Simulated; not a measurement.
**H_P in BP (F-43m), charge +2**

How does the lattice of BP (F-43m) respond to H_P at charge +2, and which states lie at the filling edge? The model is a cell of 54 host atoms with 1 P taken out and 1 H put in.

Calculated with an electronic-structure code; plane-wave PAW DFT, r2SCAN and PBEsol; relaxation and single points of a defect supercell at fixed charge in a uniform background.

### 1. The starting structure

The cell holds 54 atoms: 27 B, 26 P and 1 H. Its edges and angles: a = 9.623 Å, b = 9.623 Å, c = 9.623 Å, α = 60.0°, β = 60.0°, γ = 60.0°. It derives from BP (space group F-43m). Nearest the centre at fractional (0.250, 0.583, 0.583): H10 at 0.00 Å, B35 at 1.96 Å, B29 at 1.96 Å, B17 at 1.96 Å, B33 at 1.96 Å, P28 at 3.21 Å, P14 at 3.21 Å, P6 at 3.21 Å. The cell carries charge +2.

As a file:

```xyz
54
Lattice="0.0000 6.8046 6.8046 6.8046 0.0000 6.8046 6.8046 6.8046 0.0000" Properties=species:S:1:pos:R:3 pbc="T T T"
B     0.0000    0.0000    0.0000
P     3.4023    3.4023    3.4023
B     2.2682    2.2682    0.0000
P     5.6705    5.6705    3.4023
B     4.5364    4.5364    0.0000
P     7.9386    7.9386    3.4023
B     2.2682    0.0000    2.2682
P     5.6705    3.4023    5.6705
B     4.5364    2.2682    2.2682
H     7.9386    5.6705    5.6705
B     6.8046    4.5364    2.2682
P    10.2068    7.9386    5.6705
B     4.5364    0.0000    4.5364
P     7.9386    3.4023    7.9386
B     6.8046    2.2682    4.5364
P    10.2068    5.6705    7.9386
B     9.0727    4.5364    4.5364
P    12.4750    7.9386    7.9386
B     0.0000    2.2682    2.2682
P     3.4023    5.6705    5.6705
B     2.2682    4.5364    2.2682
P     5.6705    7.9386    5.6705
B     4.5364    6.8046    2.2682
P     7.9386   10.2068    5.6705
B     2.2682    2.2682    4.5364
P     5.6705    5.6705    7.9386
B     4.5364    4.5364    4.5364
P     7.9386    7.9386    7.9386
B     6.8046    6.8046    4.5364
P    10.2068   10.2068    7.9386
B     4.5364    2.2682    6.8046
P     7.9386    5.6705   10.2068
B     6.8046    4.5364    6.8046
P    10.2068    7.9386   10.2068
B     9.0727    6.8046    6.8046
P    12.4750   10.2068   10.2068
B     0.0000    4.5364    4.5364
P     3.4023    7.9386    7.9386
B     2.2682    6.8046    4.5364
P     5.6705   10.2068    7.9386
B     4.5364    9.0727    4.5364
P     7.9386   12.4750    7.9386
B     2.2682    4.5364    6.8046
P     5.6705    7.9386   10.2068
B     4.5364    6.8046    6.8046
P     7.9386   10.2068   10.2068
B     6.8046    9.0727    6.8046
P    10.2068   12.4750   10.2068
B     4.5364    4.5364    9.0727
P     7.9386    7.9386   12.4750
B     6.8046    6.8046    9.0727
P    10.2068   10.2068   12.4750
B     9.0727    9.0727    9.0727
P    12.4750   12.4750   12.4750
```

Screening for the image-charge correction: ε∞ = 9.31, ε0 = 9.42, computed on the host (DFPT, PBEsol, on the r2SCAN cell), and a cell off the functional's own equilibrium shifts the ionic part.

The cell's shortest repeat is 9.6 Å.

### 2. Relaxing the atoms, r2SCAN

Each atom starts 0.05 Å or so off its site in a random direction: a symmetric start keeps its symmetry, and would miss off-centre moves and Jahn–Teller distortions. Forces are taken on a 2×2×2 shifted mesh. The cell holds 2 electrons fewer than the neutral one, with a uniform background that keeps it neutral on the whole.

The input, qp2.relax/input.yaml:

```yaml
crystal:
  lattice:
    - [0.0, 2.26818541, 2.26818541]
    - [2.26818541, 0.0, 2.26818541]
    - [2.26818541, 2.26818541, 0.0]
  atoms:
    - { symbol: B, position: [0.0, 0.0, 0.0] }
    - { symbol: P, position: [0.75, 0.75, 0.75] }
  supercell: [3, 3, 3]
  defects: [{ substitution: { at: 9, symbol: H } }]
total_charge: 2
basis:
  ecutwfc: 500
  xc_grid: 2
hamiltonian:
  xc: r2scan
  pseudopotentials: { kind: paw, paw: { folder: soft_1 } }
kpoints:
  mp_grid: { grid: [2, 2, 2], shift: [0.5, 0.5, 0.5] }
scf:
  occupations: { method: fixed }
  max_iter: 80
output:
  forces: true
  charged_corrections: { epsilon: 9.31, static_epsilon: 9.42 }
relax:
  f_tol: 0.02
  max_steps: 80
  random_displacement: { amplitude: 0.05, seed: 3560 }
checkpoint:
  write: "../qp2.relax.run"
  compress: false
  write_wavefunctions: true
  write_every: 100000
```

Launch:

```sh
> dft run input.yaml --threads 4 --pin off --max-ram 7536MiB --backend cpu --events-out ev --progress --plain --runs-dir out
```

Numbers of over 12 decimals in the logs are rounded to 6 here.

Log:

```text
[... repeated set-up lines and file paths are left out, and long positions are rounded to six places ...]
Engine: dft, aarch64-unknown-linux-gnu
Pseudopotentials: kind: paw
Pseudopotential: B, paw, valence charge 3, recommended cutoff 500 eV (meta_gga), soft_1/B.paw
Pseudopotential: P, paw, valence charge 5, recommended cutoff 500 eV (meta_gga), soft_1/P.paw
Pseudopotential: H, paw, valence charge 1, recommended cutoff 500 eV (meta_gga), soft_1/H.paw
Functional definition: r2SCAN
  parameter k0 = 0.174
  parameter k1 = 0.065
  parameter a1 = 4.9479
  exchange = r2scan_x(k0 = k0, k1 = k1, a1 = a1)
  correlation = r2scan_c
Crystal: 54 atoms, lattice volume = 630.129 Å³
Basis set: ecut = 500 eV, 16049 PW (Γ), exchange–correlation on 144×144×144 points (8 copies of the dense FFT grid, shifted against one another)
Bands: 159, of which v1, the nominal top of the filled ones, is band 105 counted from 1 (104 counted from 0)
Symmetry: 1 space group operations
k-points: 4 of 8 (time reversal used)
Non-local potential: B, projectors of the file, l = 0: 2, l = 1: 2, l = 2: 1
Non-local potential: P, projectors of the file, l = 0: 2, l = 1: 2, l = 2: 1
Non-local potential: H, projectors of the file, l = 0: 2, l = 1: 1
PAW form: soft (Blöchl's): semilocal exchange-correlation on the pseudo side does not see the compensation charge
PAW frozen core: B, regenerated for the run's functional (the file was generated under x = pbe(κ = 0.804, μ = 0.219515), c = pbe(β = 0.066725))
PAW frozen core: P, regenerated for the run's functional (the file was generated under x = pbe(κ = 0.804, μ = 0.219515), c = pbe(β = 0.066725))
PAW one-centre angular grid: B, 302 points (default); XC on 223 of its mesh's 2233 points in the sphere
PAW one-centre angular grid: P, 302 points (default); XC on 160 Gauss nodes
PAW one-centre angular grid: H, 302 points (default); XC on 160 Gauss nodes
Initial density: superposition of atomic densities (chi_scale 0.1, normalization cell), built separately for each of the 2 bonded fragments (scf.initial_density.interfragment_charge_transfer: auto; true builds it for the cell as a whole; [...]
Initial wavefunctions: pseudopotential atomic-orbital guess
Functional: x = r2scan, c = r2scan; τ floored in thin density (d = 2e-4 eV/Å³)
SCF iter   1: F=—  HF=-24028.635865 eV  |F-HF|=—  |Δ(HF+E_count)|=         —  Δρ=8.57e-2  dr2=5.18e1  dr2_τ=5.24e0  ethr=3.10e-3  ⟨swp⟩=5.8  Hψ=2433  notcnv=0  defer=198
preconditioner: auto → Resta (q_TF=auto, 2.272 Å⁻¹)  ε∞=4.4  [insulator: Δε(μ)=1.008 eV  Ē_g=11.544 eV  n_scr=136 (ndim 8)  ℏωp=21.4 eV  f_vac=0.000  ε∞_Penn≈4.4]
SCF iter   2: F=—  HF=-24019.024245 eV  |F-HF|=—  |Δ(HF+E_count)|=    9.61e0  Δρ=4.28e-2  dr2=1.11e1  dr2_τ=2.35e-1  ethr=3.10e-3  ⟨swp⟩=3.0  Hψ=1111  notcnv=0  defer=206
SCF iter   3: F=—  HF=-24017.946075 eV  |F-HF|=—  |Δ(HF+E_count)|=    1.08e0  Δρ=8.62e-3  dr2=5.07e-1  dr2_τ=2.06e-2  ethr=3.10e-3  ⟨swp⟩=2.0  Hψ=751  notcnv=0  defer=204
SCF iter   4: F=—  HF=-24017.976968 eV  |F-HF|=—  |Δ(HF+E_count)|=   3.09e-2  Δρ=1.60e-3  dr2=1.51e-2  dr2_τ=9.26e-4  ethr=2.41e-4  ⟨swp⟩=2.5  Hψ=871  notcnv=0  defer=207
SCF iter   5: F=—  HF=-24017.982652 eV  |F-HF|=—  |Δ(HF+E_count)|=   5.68e-3  Δρ=4.17e-4  dr2=2.57e-3  dr2_τ=8.99e-5  ethr=7.21e-6  ⟨swp⟩=3.2  Hψ=890  notcnv=0  defer=208
SCF iter   6: F=—  HF=-24017.982360 eV  |F-HF|=—  |Δ(HF+E_count)|=   2.92e-4  Δρ=1.08e-4  dr2=1.44e-4  dr2_τ=4.26e-6  ethr=1.22e-6  ⟨swp⟩=2.5  Hψ=870  notcnv=0  defer=208
SCF iter   7: F=-24017.982358 eV  HF=-24017.982359 eV  |F-HF|=1.01e-6  |Δ(HF+E_count)|=   1.67e-6  Δρ=2.38e-5  dr2=3.58e-6  dr2_τ=1.42e-7  ethr=4.76e-9  ⟨swp⟩=3.8  Hψ=2425  notcnv=0
SCF 1 converged in 7 iterations: F = -24017.982358 eV  dr2 = 3.58e-6
  greatest PAW one-centre occupation: 0.763 electrons in one spin orbital (limit 2), on the P atom at site 13 (counted from 0), in its partial waves of l = 0
relax step   1: F+E_penalty+E_count = -24017.98235751 eV  Δ(F+E_penalty+E_count) = +0.000e0 eV  max|allowed force component| = 1.750e0 eV/Å  Δτ_max = 0.0000 Å  (7 SCF iters, dr2 threshold 1.00e-5 eV, accepted)
[... the SCF cycles and remarks between the steps are left out from here to the last step ...]
relax step   2: F+E_penalty+E_count = -24019.69176381 eV  Δ(F+E_penalty+E_count) = -1.709e0 eV  max|allowed force component| = 1.020e0 eV/Å  Δτ_max = 0.1933 Å  (6 SCF iters, dr2 threshold 1.00e-4 eV, accepted)
relax step   3: F+E_penalty+E_count = -24020.19503518 eV  Δ(F+E_penalty+E_count) = -5.033e-1 eV  max|allowed force component| = 6.591e-1 eV/Å  Δτ_max = 0.1942 Å  (5 SCF iters, dr2 threshold 6.50e-5 eV, accepted)
relax step   4: F+E_penalty+E_count = -24020.52285642 eV  Δ(F+E_penalty+E_count) = -3.278e-1 eV  max|allowed force component| = 9.384e-1 eV/Å  Δτ_max = 0.1978 Å  (5 SCF iters, dr2 threshold 1.00e-4 eV, accepted)
relax step   5: F+E_penalty+E_count = -24020.81534278 eV  Δ(F+E_penalty+E_count) = -2.925e-1 eV  max|allowed force component| = 4.735e-1 eV/Å  Δτ_max = 0.1960 Å  (5 SCF iters, dr2 threshold 1.00e-4 eV, accepted)
relax step   6: F+E_penalty+E_count = -24020.85731225 eV  Δ(F+E_penalty+E_count) = -4.197e-2 eV  max|allowed force component| = 1.118e0 eV/Å  Δτ_max = 0.1950 Å  (5 SCF iters, dr2 threshold 5.71e-5 eV, accepted)
relax step   7: F+E_penalty+E_count = -24020.94211157 eV  Δ(F+E_penalty+E_count) = -8.480e-2 eV  max|allowed force component| = 1.229e-1 eV/Å  Δτ_max = 0.1063 Å  (4 SCF iters, dr2 threshold 1.00e-4 eV, accepted)
relax step   8: F+E_penalty+E_count = -24020.94413891 eV  Δ(F+E_penalty+E_count) = -2.027e-3 eV  max|allowed force component| = 1.137e-2 eV/Å  Δτ_max = 0.0121 Å  (4 SCF iters, dr2 threshold 9.44e-7 eV, accepted)
iter 1 solved again at ethr=3.55e-10 eV; its pass at ethr=3.10e-3 eV (dr2=7.45e-7 eV) is discarded
SCF iter   1: F=—  HF=-24020.944139 eV  |F-HF|=—  |Δ(HF+E_count)|=         —  Δρ=9.28e-6  dr2=7.44e-7  dr2_τ=2.22e-8  ethr=3.55e-10  ⟨swp⟩=1.0  Hψ=1504  notcnv=0  defer=207
SCF iter   2: F=—  HF=-24020.944139 eV  |F-HF|=—  |Δ(HF+E_count)|=   1.82e-7  Δρ=5.99e-6  dr2=2.73e-7  dr2_τ=3.01e-9  ethr=3.54e-10  ⟨swp⟩=1.2  Hψ=467  notcnv=0  defer=207
SCF iter   3: F=-24020.944139 eV  HF=-24020.944139 eV  |F-HF|=4.42e-9  |Δ(HF+E_count)|=   1.60e-7  Δρ=1.13e-6  dr2=1.92e-8  dr2_τ=1.04e-9  ethr=4.76e-11  ⟨swp⟩=5.0  Hψ=1917  notcnv=0
SCF 9 converged in 3 iterations: F = -24020.944139 eV  dr2 = 1.92e-8
relax step   9: F+E_penalty+E_count = -24020.94413911 eV  Δ(F+E_penalty+E_count) = -2.059e-7 eV  max|allowed force component| = 1.142e-2 eV/Å  Δτ_max = 0.0000 Å  (3 SCF iters, accepted)
NSCF: frozen V_eff on 4 k-points
the band table was solved once a step of the walk had ended and its energy, with any forces and stress, was formed, with the checks that follow a solve (3979 applications of the Hamiltonian). They found nothing against the state; [...]
iter 1 solved again at ethr=9.20e-12 eV; its pass at ethr=3.10e-3 eV (dr2=1.93e-8 eV) is discarded
SCF iter   1: F=—  HF=-24020.944139 eV  |F-HF|=—  |Δ(HF+E_count)|=         —  Δρ=1.13e-6  dr2=1.92e-8  dr2_τ=1.04e-9  ethr=9.20e-12  ⟨swp⟩=1.0  Hψ=1768  notcnv=0
SCF iter   2: F=-24020.944139 eV  HF=-24020.944139 eV  |F-HF|=1.33e-9  |Δ(HF+E_count)|=  4.55e-10  Δρ=6.98e-7  dr2=5.51e-9  dr2_τ=7.27e-11  ethr=9.12e-12  ⟨swp⟩=3.0  Hψ=1367  notcnv=0
SCF 10 converged in 2 iterations: F = -24020.944139 eV  dr2 = 5.51e-9
NSCF: frozen V_eff on 4 k-points
the band table was solved once a step of the walk had ended and its energy, with any forces and stress, was formed, with the checks that follow a solve (2455 applications of the Hamiltonian). They found nothing against the state; [...]
SCF converged after 2 iterations
Free energy (F): -24020.944139 eV
Harris-Foulkes:  -24020.944139 eV  (|F-HF|=1.33e-9)
Internal energy: -24020.944139 eV  (E = F + TS)
E sigma→0 (E₀):  -24020.944139 eV
Fermi energy:    8.453260 eV
--- Per-component energies (eV) ---
  E_band       = 425.954089
  E_kinetic    = 3160.027896
  E_local      = -1854.045116  (includes V_loc(G=0)·N_el)
  E_nonlocal   = 1018.019480
  E_hartree    = 547.452064
  E_xc         = -2656.415876
  E_vxc        = -2854.387743  (∫ρ·V_xc dr)
  E_paw        = -16865.223516  (= ΣΔE_a)
  E_vpaw       = -268.022288  (= ΣTr[D̂ρ^β])
  E_aug_tail   = -0.000068  (compensation charges beyond the density's cutoff)
  E_vtau       = 129.458589  (kinetic-family band-sum trace: ∫τ·v_τ [+ j·A + Jᵃ·Aᵃ] dr)
  E_ewald      = -7367.899165
  E_core_change = -2.859838  (= ΣΔE_core)
  E_smearing   = -0.000000  (= −TS)
  E_closure    = 0.000000  (closes the sum)
  E_deformation_potential = 31.819051  (in the stress; not in F)
  Σ components = -24020.944139   (vs F -24020.944139, Δ=0.00e0)
--- Forces (eV/Å), atoms counted from 1 ---
  atom   1  B     -0.00109192    -0.00021075    -0.00025559
  atom   2  P     -0.00035592    -0.00045138    -0.00106192
  [... 5 atoms left out ...]
  atom   8  P      0.00413579     0.00423071    -0.00375927
  [... 1 atom left out ...]
  atom  10  H     -0.00865502    -0.00827179    -0.01140649
  [... 3 atoms left out ...]
  atom  14  P      0.00167227    -0.00320102     0.00451894
  [... 1 atom left out ...]
  atom  16  P     -0.00661352     0.00633598    -0.00399223
  atom  17  B      0.00838820    -0.00438724    -0.00326432
  [... 4 atoms left out ...]
  atom  22  P     -0.00337517     0.00397052     0.00522721
  [... 3 atoms left out ...]
  atom  26  P     -0.00341916     0.00192440     0.00459332
  [... 2 atoms left out ...]
  atom  29  B     -0.00468438     0.00742940    -0.00324282
  [... 3 atoms left out ...]
  atom  33  B     -0.00501324    -0.00569723     0.00424478
  [... 1 atom left out ...]
  atom  35  B      0.00668963     0.00542433     0.00778578
  [... 19 atoms left out ...]
  max |Σ_I F_I| component: 3.66e-3 eV/Å
--- Charged-cell corrections in eV (Makov–Payne, q = +2.000 e, ε = 9.420) ---
  F (periodic)     = -24020.944139  (uncorrected; the corrections below are reported, never added to it)
  E_corr1          = +1.029977  (monopole, q²α_M/2εL)
  F Makov-Payne    = -24019.914163  (F + E_corr1; no measured alignment; for a localised charge, not one spread in a band: unchecked)
  no potential alignment in this run, which stands beside a crystal: run the host's input off dft write-host-input, and read the two finished runs by dft place-levels (neither reads a slab, a wire or a sheet, whose cell leaves a vacuum)
--- Band table (eV) ---
  k-point 0: bands = ["-7.1762", "-6.1707", "-5.5824", "-5.5822", [... 151 left out ...] "15.0671", "15.4999", "15.5156", "15.5157"]
  k-point 1: bands = ["-6.8443", "-6.4995", "-6.1435", "-5.8938", [... 151 left out ...] "15.2779", "15.3572", "15.3607", "15.4845"]
  [... further k-points left out ...]
--- Relaxed structure (9 steps of the walk, 9 accepted, 0 SCFs on fresh bases) ---
  F+E_penalty+E_count = -24020.94413911 eV   max|allowed force component| = 1.142e-2 eV/Å
  atoms:
    - { symbol: B, position: [-0.001123, 0.000580, 1.026475170670698e-5] }
    - { symbol: P, position: [0.248881, 0.250435, 0.249845] }
    [... 5 atoms left out ...]
    - { symbol: P, position: [0.246724, 0.581509, 0.251309] }
    [... 1 atom left out ...]
    - { symbol: H, position: [0.280436, 0.615260, 0.614338] }
    [... 3 atoms left out ...]
    - { symbol: P, position: [0.247068, 0.920456, 0.251579] }
    [... 1 atom left out ...]
    - { symbol: P, position: [0.248845, 0.916528, 0.583057] }
    - { symbol: B, position: [-0.045871, 0.682306, 0.681750] }
    [... 4 atoms left out ...]
    - { symbol: P, position: [0.585653, 0.252140, 0.581303] }
    [... 3 atoms left out ...]
    - { symbol: P, position: [0.585672, 0.581851, 0.251581] }
    [... 2 atoms left out ...]
    - { symbol: B, position: [0.347528, 0.288906, 0.681758] }
    [... 3 atoms left out ...]
    - { symbol: B, position: [0.347560, 0.682338, 0.288329] }
    [... 1 atom left out ...]
    - { symbol: B, position: [0.333241, 0.668027, 0.667410] }
    [... 19 atoms left out ...]
```

It took 3.2 min on 4 threads of Arm Neoverse V1, shared host; peak memory 2.9 GiB.

Relaxation path:

```
step  energy less that of the first step (eV)  largest force component (eV/Å)
   1                                   0.0000                          1.7496
   2                                  -1.7094                          1.0200
   3                                  -2.2127                          0.6591
   4                                  -2.5405                          0.9384
   5                                  -2.8330                          0.4735
   6                                  -2.8750                          1.1178
   7                                  -2.9598                          0.1229
   8                                  -2.9618                          0.0114
   9                                  -2.9618                          0.0114
```

The atoms that moved most (Å, from the sites as typed, ahead of the random displacement, the mean shift of all atoms taken out):

```
atom      dx      dy      dz  length
 H10   0.420   0.420   0.422   0.729
 B29  -0.207   0.201  -0.208   0.356
 B33  -0.207  -0.207   0.202   0.356
 B17   0.201  -0.207  -0.208   0.356
 P46  -0.037  -0.011  -0.011   0.040
  P4  -0.011  -0.037  -0.011   0.040
  P8  -0.011  -0.011  -0.037   0.040
 P26  -0.007   0.029   0.004   0.030
```

The largest force component ends at 0.0114 eV/Å, within the tolerance of 0.02 eV/Å. The energy fell by 2.96 eV, counted from the randomly displaced start.

Neighbours of H10 at the end:

```
atom  distance (Å)
 B35         1.246
 P16         2.632
 P28         2.632
 P12         2.633
 B33         2.654
 B17         2.656
 B29         2.656
 P14         3.292
 P26         3.293
 P52         3.294
 P22         3.294
 P48         3.296
  P6         3.296
```

Among the atoms that came to bonding distance: B35–H10 1.25 Å (from 1.96).

(Continued in part 2 of 2.)

[Logs are printed without paths, hosts, clocks, repeated set-up lines and the standing remarks that a program may print on its own settings, such as how far it seeks lower states.]

[Hosts, paths, dates, database ids (printed as entryN), source tags and the programs' standing remarks are cut or masked in the printed files.]

[A defect's name tells the site on which it was built; relaxed atoms can leave that site.]

[For some hosts the program warned that the k-mesh of the response run may be too coarse for force constants and the static dielectric constant; such warnings are not shown here.]
